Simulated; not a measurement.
# ZrO2 (P2_1/c): V_O, q = 0

One charge state (0) of a vacancy in ZrO2 (P2_1/c), run in a cell of 96 host atoms with 1 O taken out.

Calculated with an electronic-structure code; plane-wave PAW DFT, PBEsol; relaxation of all atoms of a supercell; PAW set soft_1.

### 1. Set-up

The cell holds 95 atoms: 32 Zr and 63 O. Cell: a = 10.256 Å, b = 10.422 Å, c = 10.592 Å, α = 90.0°, β = 99.6°, γ = 90.0°. It derives from ZrO2 (space group P2_1/c). Nearest the centre at fractional (0.465, 0.418, 0.579): Zr14 at 2.05 Å, Zr87 at 2.06 Å, Zr1 at 2.15 Å, O10 at 2.54 Å, O76 at 2.58 Å, O11 at 2.80 Å, O23 at 2.80 Å, O65 at 2.83 Å.

The host's dielectric constants go in as inputs: principal values (5.00, 5.46, 5.47) for the electrons alone, principal values (16.87, 21.49, 23.56) with the ions, computed on the host (DFPT, PBEsol).

The cell's shortest repeat is 10.3 Å.

### 2. Geometry, PBEsol

Each atom starts 0.04 Å or so off its site in a random direction. Forces are taken at one point at (¼, ¼, ¼).

File q0.relax/input.yaml:

```yaml
crystal:
  lattice:
    - [5.12791103, 0.0, -0.00711243]
    - [0.0, 5.21122333, 0.0]
    - [-0.87670002, 0.0, 5.22293672]
  atoms:
    - { symbol: Zr, position: [0.722848, 0.956728, 0.790526] }
    - { symbol: Zr, position: [0.722848, 0.543272, 0.290526] }
    - { symbol: Zr, position: [0.277152, 0.456728, 0.709474] }
    - { symbol: Zr, position: [0.277152, 0.043272, 0.209474] }
    - { symbol: O, position: [0.069978, 0.163527, 0.841349] }
    - { symbol: O, position: [0.069978, 0.336473, 0.341349] }
    - { symbol: O, position: [0.551339, 0.257718, 0.020488] }
    - { symbol: O, position: [0.448661, 0.757718, 0.479512] }
    - { symbol: O, position: [0.551339, 0.242282, 0.520488] }
    - { symbol: O, position: [0.448661, 0.742282, 0.979512] }
    - { symbol: O, position: [0.930022, 0.663527, 0.658651] }
    - { symbol: O, position: [0.930022, 0.836473, 0.158651] }
  supercell: [2, 2, 2]
  defects: [{ vacancy: 23 }]
basis:
  ecutwfc: 420
  xc_grid: 2
hamiltonian:
  xc: pbesol
  pseudopotentials: { kind: paw, paw: { folder: soft_1 }, xc_functional: pbe }
kpoints:
  mp_grid: { grid: [1, 1, 1], shift: [0.25, 0.25, 0.25] }
scf:
  occupations: { method: fixed }
  max_iter: 100
output:
  forces: true
  charged_corrections:
    epsilon: [[5.4, 0.0, 0.17], [0.0, 5.46, 0.0], [0.17, 0.0, 5.07]]
    static_epsilon: [[23.33, 0.0, 1.23], [0.0, 21.49, 0.0], [1.23, 0.0, 17.1]]
    defect_position: [0.465011, 0.418237, 0.579326]
relax:
  f_tol: 0.015
  max_steps: 60
  random_displacement: { amplitude: 0.04, seed: 7435 }
checkpoint:
  write: "../q0.relax.run"
  compress: false
  write_wavefunctions: true
  write_every: 100000
```

Launch:

```sh
$ dft run input.yaml --threads 32 --pin off --max-ram 84787MiB --backend cuda --events-out ev --progress --plain --runs-dir out --max-vram 78GiB
```

Numbers of over 12 decimals in the logs are rounded to 6 here.

Output:

```text
[... repeated set-up lines and file paths are left out, and long positions are rounded to six places ...]
Engine: dft, aarch64-unknown-linux-gnu
Pseudopotentials: kind: paw
Pseudopotential: Zr, paw, valence charge 12, recommended cutoff 420 eV (normal), soft_1/Zr.paw
Pseudopotential: O, paw, valence charge 6, recommended cutoff 420 eV (normal), soft_1/O.paw
Functional definition: PBEsol
  exchange = pbesol_x
  correlation = pbesol_c
[...]
Crystal: 95 atoms, lattice volume = 1116.307 Å³
Basis set: ecut = 420 eV, 21833 PW (Γ), exchange–correlation on 144×144×144 points (8 copies of the dense FFT grid, shifted against one another)
Bands: 476, of which v1, the nominal top of the filled ones, is band 381 counted from 1 (380 counted from 0)
Symmetry: 1 space group operations
k-points: 1
Non-local potential: Zr, projectors of the file, l = 0: 3, l = 1: 2, l = 2: 2, l = 3: 1
Non-local potential: O, projectors of the file, l = 0: 2, l = 1: 2, l = 2: 1
PAW form: soft (Blöchl's): semilocal exchange-correlation on the pseudo side does not see the compensation charge
PAW frozen core: Zr, regenerated for the run's functional, and the local potential with it (the file was generated under x = pbe(κ = 0.804, μ = 0.219515), c = pbe(β = 0.066725))
PAW frozen core: O, regenerated for the run's functional, and the local potential with it (the file was generated under x = pbe(κ = 0.804, μ = 0.219515), c = pbe(β = 0.066725))
PAW one-centre angular grid: Zr, 590 points (default); XC on 64 Gauss nodes
PAW one-centre angular grid: O, 110 points (default); XC on 64 Gauss nodes
Initial density: superposition of atomic densities (chi_scale 0.1, normalization cell, long waves kept (reshape's long-wave potential 0.28 eV rms))
Initial wavefunctions: pseudopotential atomic-orbital guess
[...]
Functional: x = pbesol(κ = 0.804, μ = 0.123457), c = pbesol(β = 0.046)
SCF iter   1: F=—  HF=-167623.919630 eV  |Δ(HF+E_count)|=         —  Δρ=5.20e-2  dr2=3.04e1  Hψ=1450
preconditioner: auto → Resta (q_TF=auto, 2.560 Å⁻¹)  ε∞=4.1  [insulator: Δε(μ)=1.479 eV  Ē_g=16.744 eV  n_scr=316 (ndim 8)  ℏωp=29.4 eV  f_vac=0.000  ε∞_Penn≈4.1]
SCF iter   2: F=—  HF=-167620.976946 eV  |Δ(HF+E_count)|=    2.94e0  Δρ=3.02e-2  dr2=9.42e0  Hψ=513
[...]
SCF iter  10: F=-167619.819074 eV  HF=-167619.819075 eV  |Δ(HF+E_count)|=   2.15e-6  Δρ=1.24e-5  dr2=1.52e-6  Hψ=1361
SCF 1 converged in 10 iterations: F = -167619.819074 eV  dr2 = 1.52e-6
  greatest PAW one-centre occupation: 0.996 electrons in one spin orbital (limit 2), on the Zr atom at site 36 (counted from 0), in its partial waves of l = 0
relax step   1: F+E_penalty+E_count = -167619.81907395 eV  Δ(F+E_penalty+E_count) = +0.000e0 eV  max|allowed force component| = 1.332e0 eV/Å  Δτ_max = 0.0000 Å  (10 SCF iters, dr2 threshold 5.63e-6 eV, accepted)
[... the SCF cycles and remarks between the steps are left out from here to the last step ...]
relax step   2: F+E_penalty+E_count = -167620.81815930 eV  Δ(F+E_penalty+E_count) = -9.991e-1 eV  max|allowed force component| = 7.837e-1 eV/Å  Δτ_max = 0.1023 Å  (6 SCF iters, dr2 threshold 1.00e-4 eV, accepted)
relax step   3: F+E_penalty+E_count = -167621.20981330 eV  Δ(F+E_penalty+E_count) = -3.917e-1 eV  max|allowed force component| = 1.194e-1 eV/Å  Δτ_max = 0.0599 Å  (5 SCF iters, dr2 threshold 3.84e-5 eV, accepted)
relax step   4: F+E_penalty+E_count = -167621.22220649 eV  Δ(F+E_penalty+E_count) = -1.239e-2 eV  max|allowed force component| = 8.425e-2 eV/Å  Δτ_max = 0.0332 Å  (7 SCF iters, dr2 threshold 8.91e-7 eV, accepted)
relax step   5: F+E_penalty+E_count = -167621.22449362 eV  Δ(F+E_penalty+E_count) = -2.287e-3 eV  max|allowed force component| = 2.163e-2 eV/Å  Δτ_max = 0.0094 Å  (6 SCF iters, dr2 threshold 4.44e-7 eV, accepted)
relax step   6: F+E_penalty+E_count = -167621.22467234 eV  Δ(F+E_penalty+E_count) = -1.787e-4 eV  max|allowed force component| = 1.785e-2 eV/Å  Δτ_max = 0.0089 Å  (6 SCF iters, accepted)
[...]
SCF iter   1: F=—  HF=-167621.220589 eV  |Δ(HF+E_count)|=         —  Δρ=1.93e-4  dr2=2.62e-4  Hψ=947
[...]
SCF iter   2: F=—  HF=-167621.220559 eV  |Δ(HF+E_count)|=   3.04e-5  Δρ=1.05e-4  dr2=7.43e-5  Hψ=766
SCF iter   3: F=—  HF=-167621.224732 eV  |Δ(HF+E_count)|=   4.17e-3  Δρ=5.21e-5  dr2=2.47e-5  Hψ=623
SCF iter   4: F=—  HF=-167621.224728 eV  |Δ(HF+E_count)|=   4.33e-6  Δρ=9.28e-6  dr2=7.72e-7  Hψ=632
SCF iter   5: F=-167621.224728 eV  HF=-167621.224728 eV  |Δ(HF+E_count)|=   1.09e-7  Δρ=3.02e-6  dr2=8.86e-8  Hψ=1885
SCF 7 converged in 5 iterations: F = -167621.224728 eV  dr2 = 8.86e-8
relax step   7: F+E_penalty+E_count = -167621.22472767 eV  Δ(F+E_penalty+E_count) = -5.533e-5 eV  max|allowed force component| = 1.293e-2 eV/Å  Δτ_max = 0.0104 Å  (5 SCF iters, accepted)
[...]
NSCF: frozen V_eff on 1 k-points
the band table was solved once a step of the walk had ended and its energy, with any forces and stress, was formed, with the checks that follow a solve (2511 applications of the Hamiltonian). They found nothing against the state; [...]
SCF converged after 5 iterations
Free energy (F): -167621.224728 eV
Harris-Foulkes:  -167621.224728 eV  (|F-HF|=1.03e-8)
Internal energy: -167621.224728 eV  (E = F + TS)
E sigma→0 (E₀):  -167621.224728 eV
Fermi energy:    13.215690 eV
--- Per-component energies (eV) ---
  E_band       = -2986.639955
  E_kinetic    = 20778.318645
  E_local      = -39699.515946  (includes V_loc(G=0)·N_el)
  E_nonlocal   = 5668.758471
  E_hartree    = 13822.088321
  E_xc         = -9426.443797
  E_vxc        = -11624.316329  (∫ρ·V_xc dr)
  E_paw        = -102981.641347  (= ΣΔE_a)
  E_vpaw       = -5754.110945  (= ΣTr[D̂ρ^β])
  E_aug_tail   = 0.048210  (compensation charges beyond the density's cutoff)
  E_ewald      = -55790.363497
  E_core_change = 7.526210  (= ΣΔE_core)
  E_smearing   = -0.000000  (= −TS)
  E_closure    = 0.000000  (closes the sum)
  Σ components = -167621.224728   (vs F -167621.224728, Δ=0.00e0)
--- Forces (eV/Å), atoms counted from 1 ---
  atom   1  Zr    -0.00306778     0.00409273    -0.00458516
  atom   2  Zr     0.00153025     0.00310167    -0.00420332
  [... 4 atoms left out ...]
  [... 89 more lines of this table ...]
  max |Σ_I F_I| component: 3.03e-5 eV/Å
--- Band table (eV) ---
  k-point 0: bands = ["-36.9518", "-36.9428", "-36.9399", "-36.9354", "-36.9287", "-36.9261", "-36.9215", "-36.9170", "-36.9148", [... rest cut ...]
--- Relaxed structure (7 steps of the walk, 7 accepted, 0 SCFs on fresh bases) ---
  F+E_penalty+E_count = -167621.22472767 eV   max|allowed force component| = 1.293e-2 eV/Å
  atoms:
    - { symbol: Zr, position: [0.361484, 0.479404, 0.393203] }
    - { symbol: Zr, position: [0.360521, 0.271675, 0.144552] }
    [... 4 atoms left out ...]
  [... 89 more lines of this table ...]
```

Run time: 9.2 s. Hardware: 1 × NVIDIA GB200 with 32 threads of Arm Neoverse V2, shared host; peak memory 1.5 GiB; 21 s of CPU time.

The steps of the relaxation:

```csv
step,energy less that of the first step (eV),largest force component (eV/Å)
1,0.0000,1.3324
2,-0.9991,0.7837
3,-1.3907,0.1194
4,-1.4031,0.0843
5,-1.4054,0.0216
6,-1.4056,0.0178
7,-1.4057,0.0129
```

The atoms that moved most (Å, from the sites as typed, ahead of the random displacement, the mean shift of all atoms taken out):

```csv
atom,dx,dy,dz,length
O23,0.033,0.045,-0.064,0.085
O10,0.082,-0.006,0.011,0.083
O65,0.024,0.051,-0.047,0.074
O89,-0.026,-0.049,0.017,0.058
O76,-0.006,-0.032,0.042,0.053
O77,-0.016,-0.025,0.026,0.040
Zr14,0.019,0.023,-0.022,0.037
O71,0.023,-0.014,-0.010,0.029
```

The largest force component ends at 0.0129 eV/Å, within the tolerance of 0.015 eV/Å. The energy fell by 1.41 eV, counted from the randomly displaced start.

Neighbours of the ideal centre at the end:

```csv
atom,distance (Å)
Zr14,2.013
Zr87,2.061
Zr1,2.173
O10,2.465
O76,2.529
O23,2.715
O65,2.771
O89,2.785
O11,2.786
```

### 3. A series in cutoff

File q0.e250/input.yaml:

```yaml
crystal:
  checkpoint: "../q0.relax.run"
  host: checkpoint
basis:
  ecutwfc: 250
  xc_grid: 2
hamiltonian:
  xc: pbesol
  pseudopotentials: { kind: paw, paw: { folder: soft_1 }, xc_functional: pbe }
kpoints:
  mp_grid: { grid: [1, 1, 1], shift: [0.25, 0.25, 0.25] }
scf:
  occupations: { method: fixed }
  max_iter: 100
output:
  forces: true
  charged_corrections:
    epsilon: [[5.4, 0.0, 0.17], [0.0, 5.46, 0.0], [0.17, 0.0, 5.07]]
    static_epsilon: [[23.33, 0.0, 1.23], [0.0, 21.49, 0.0], [1.23, 0.0, 17.1]]
    defect_position: [0.465011, 0.418237, 0.579326]
  eigenvalues: true
checkpoint:
  write: "../q0.e250.run"
  compress: false
  write_wavefunctions: false
  write_every: 100000
```

Single points on the same structure, on 1 × NVIDIA GB200 with 32 threads of Arm Neoverse V2, shared host:

```csv
setting,threads,energy less the last (eV),largest force (eV/Å),SCF cycles,time,peak memory (GiB)
ecutwfc 250,32,93.9790,0.151,12,2.1 s,1.2
ecutwfc 300,32,21.6438,0.071,12,2.2 s,1.2
ecutwfc 350,32,3.9925,0.022,12,2.3 s,1.2
ecutwfc 420,32,0.2475,0.013,12,2.6 s,1.2
ecutwfc 500,32,0.0447,0.013,12,3 s,1.2
ecutwfc 600,32,0.0158,0.013,12,2.8 s,1.3
ecutwfc 750,32,0.0000,0.013,12,3.2 s,1.2
```

### 4. What came out

| Property | Result |
| --- | --- |
| charge | 0 |
| total moment | none, the run has no spin polarisation |
| energy gained in the first finished relaxation of this state as set up | 1.41 eV, from the randomly displaced start |
| largest displacement from the ideal sites | 0.08 Å |
| atoms nearest to the centre | Zr 2.01, Zr 2.06, Zr 2.17, O 2.46, O 2.53, O 2.72, O 2.77 Å |

**Reading.** At charge 0 the cell relaxes by 1.41 eV from its start (a figure that depends in part on that start) in its first finished relaxation; after the last one (PBEsol) atoms stand up to 0.08 Å from the ideal sites. The energy fell by 1.406 eV from the randomly displaced start; against the sites as typed, O23 ends farthest off, by 0.08 Å, once the mean shift is taken out. The character of the states at the filling edge was not obtained, because no run with that analysis finished for this charge. What this leaves open: one k-point off the zone centre stands for the whole zone; PBEsol makes the gap too small and tends to spread out bound carriers.

[Logs are printed without paths, hosts, clocks, repeated set-up lines and the standing remarks that a program may print on its own settings, such as how far it seeks lower states.]

[Hosts, paths, dates, database ids (printed as entryN), source tags and the programs' standing remarks are cut or masked in the printed files.]

[A defect's name tells the site on which it was built; relaxed atoms can leave that site.]

[For some hosts the program warned that the k-mesh of the response run may be too coarse for force constants and the static dielectric constant; such warnings are not shown here.]
